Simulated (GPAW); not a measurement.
Records of electronic-structure calculations.

```json
{"subject": "BaYFe4O7 (I-4): the O K absorption edge", "lattice_ang": [[-3.166, 3.166, 4.6774], [3.166, -3.166, 4.6774], [3.166, 3.166, -4.6774]], "atoms": [["Ba", 0.25, 0.75, 0.5], ["Y", 0.0, 0.0, 0.0], ["Fe", 0.5893, 0.8608, 0.2101], ["Fe", 0.6507, 0.3792, 0.7899], ["Fe", 0.6208, 0.4107, 0.2715], ["Fe", 0.1392, 0.3493, 0.7285], ["O", 0.75, 0.25, 0.5], ["O", 0.2455, 0.2455, 0.0], ["O", 0.7545, 0.7545, 0.0], ["O", 0.2786, 0.1723, 0.4992], ["O", 0.6732, 0.7794, 0.5008], ["O", 0.2206, 0.7214, 0.8938], ["O", 0.8277, 0.3268, 0.1062]], "method": "X-ray absorption from dipole matrix elements to empty bands, plane-wave PAW LDA (and 1 further level or step)", "program": "GPAW 26.7.0", "settings_of_one_run": "absorber element O, edge K, core hole XCH, cutoff 500 eV, 4×4×4 k-mesh, smearing width 0.1 eV, collinear spin, charge keyword -1 e, hole distance 6.332 Å, k mesh spectrum 5×5×5, empty bands 139, core width tabulated 0.1559 eV, starting moments on Fe, summing to 16 μB", "cost": "5 runs, 34 min in all on 4 MPI ranks of Arm Neoverse V2, shared host (the runs of this entry)", "notes": "1 further run of this session is left out of this account as redundant. The unit cell’s mesh shows no gap over 0.35 eV. That is right for a metallic compound; for a small-gap or correlated insulator it would be the fault of the functional or of the assumed magnetic order, and the hole would be screened too well. The holes are only 6.3 Å apart, so the shape is probably not converged with cell size; no larger cell was run here. The mesh is coarse (0.27 Å⁻¹ between points), so small maxima may be mesh ripples. The structure is a computed Materials Project entry and may be a hypothetical form.", "results": {"absorber_and_edge": "O K, atom 7 of the ground-state input (counted from 1)", "surroundings": "4 Fe at 2.05 Å (tetrahedral, site symmetry -4)", "highest_intensity_below_16_ev": "7.6 eV above the zero, height 2.02", "photon_energy_of_the_zero_spin_polarised_hole_raw": "525.4 eV (LDA puts this hole about 4 eV below PBE, itself good to a few eV)"}}
```

[Logs are printed without paths, hosts, clocks, repeated set-up lines and the standing remarks that a program may print on its own settings, such as how far it seeks lower states.]

[Hosts, paths, dates, database ids (printed as entryN), source tags and the programs' standing remarks are cut or masked in the printed files.]

[Lists of maxima count a maximum above −3 eV only where it reaches 4 % of the highest in the window and stands out from its surroundings by 2 % of it (1.5 % where it reaches 55 %); shoulders and weaker maxima are passed over, and of the rest the first, up to two pre-edge ones and the few strongest are named.]
